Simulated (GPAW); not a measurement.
Records of electronic-structure calculations.

### Optical response of LiF (Griceite)

The structure is cubic, space group Fm-3m (No. 225). Conventional cell: a = 4.028 Å, b = 4.028 Å, c = 4.028 Å, α = 90.00°, β = 90.00°, γ = 90.00°. F has 6 Li at 2.01 Å nearest. Nearest to Li lie 6 F at 2.01 Å. Farther neighbours and most contacts between anions are not listed.

| Quantity | Value |
| --- | --- |
| method | DFT, PBE, plane-wave PAW (GPAW data sets), scalar-relativistic, RPA, optical limit (and 1 further level or step) |
| program | GPAW 26.7.0 |
| settings of one run | response mesh 17×17×17, line width 0.12 eV, local field cutoff 70 eV, cutoff 550 eV, RPA kernel |
| cost | 2 runs, 43 s in all on 1 thread of Arm Neoverse N1, shared host (the runs of this entry) |
| notes | In this version of GPAW the matrix elements of the optical limit are incomplete, which can lower ε − 1 by up to a tenth where first-row anions or d states rule, and shift it by more in d metals. Excitons and phonon-assisted transitions are missing; PBE gaps are as a rule too small, which pulls the onset down and ε∞ up. Distinct maxima of Im ε, read by a parabola through the highest points, lie at 11.11 eV (2.5), 11.54 eV (2.4), 12.07 eV (2.1) and 12.53 eV (1.8). |
| electronic dielectric constant ε∞, mean over x, y and z (by symmetry where fewer were run) (RPA) | 1.93 |
| main peak of Im epsilon, first axis | 11.1 eV |

At this level (PBE, RPA) LiF has ε∞ = 1.93 and n = 1.39 at 1550 nm, and Im ε peaks at 11.1 eV. On the mesh the gap is 9.07 eV and the least direct gap 9.07 eV.

[Hosts, paths, dates, database ids (printed as entryN), source tags and the programs' standing remarks are cut or masked in the printed files.]
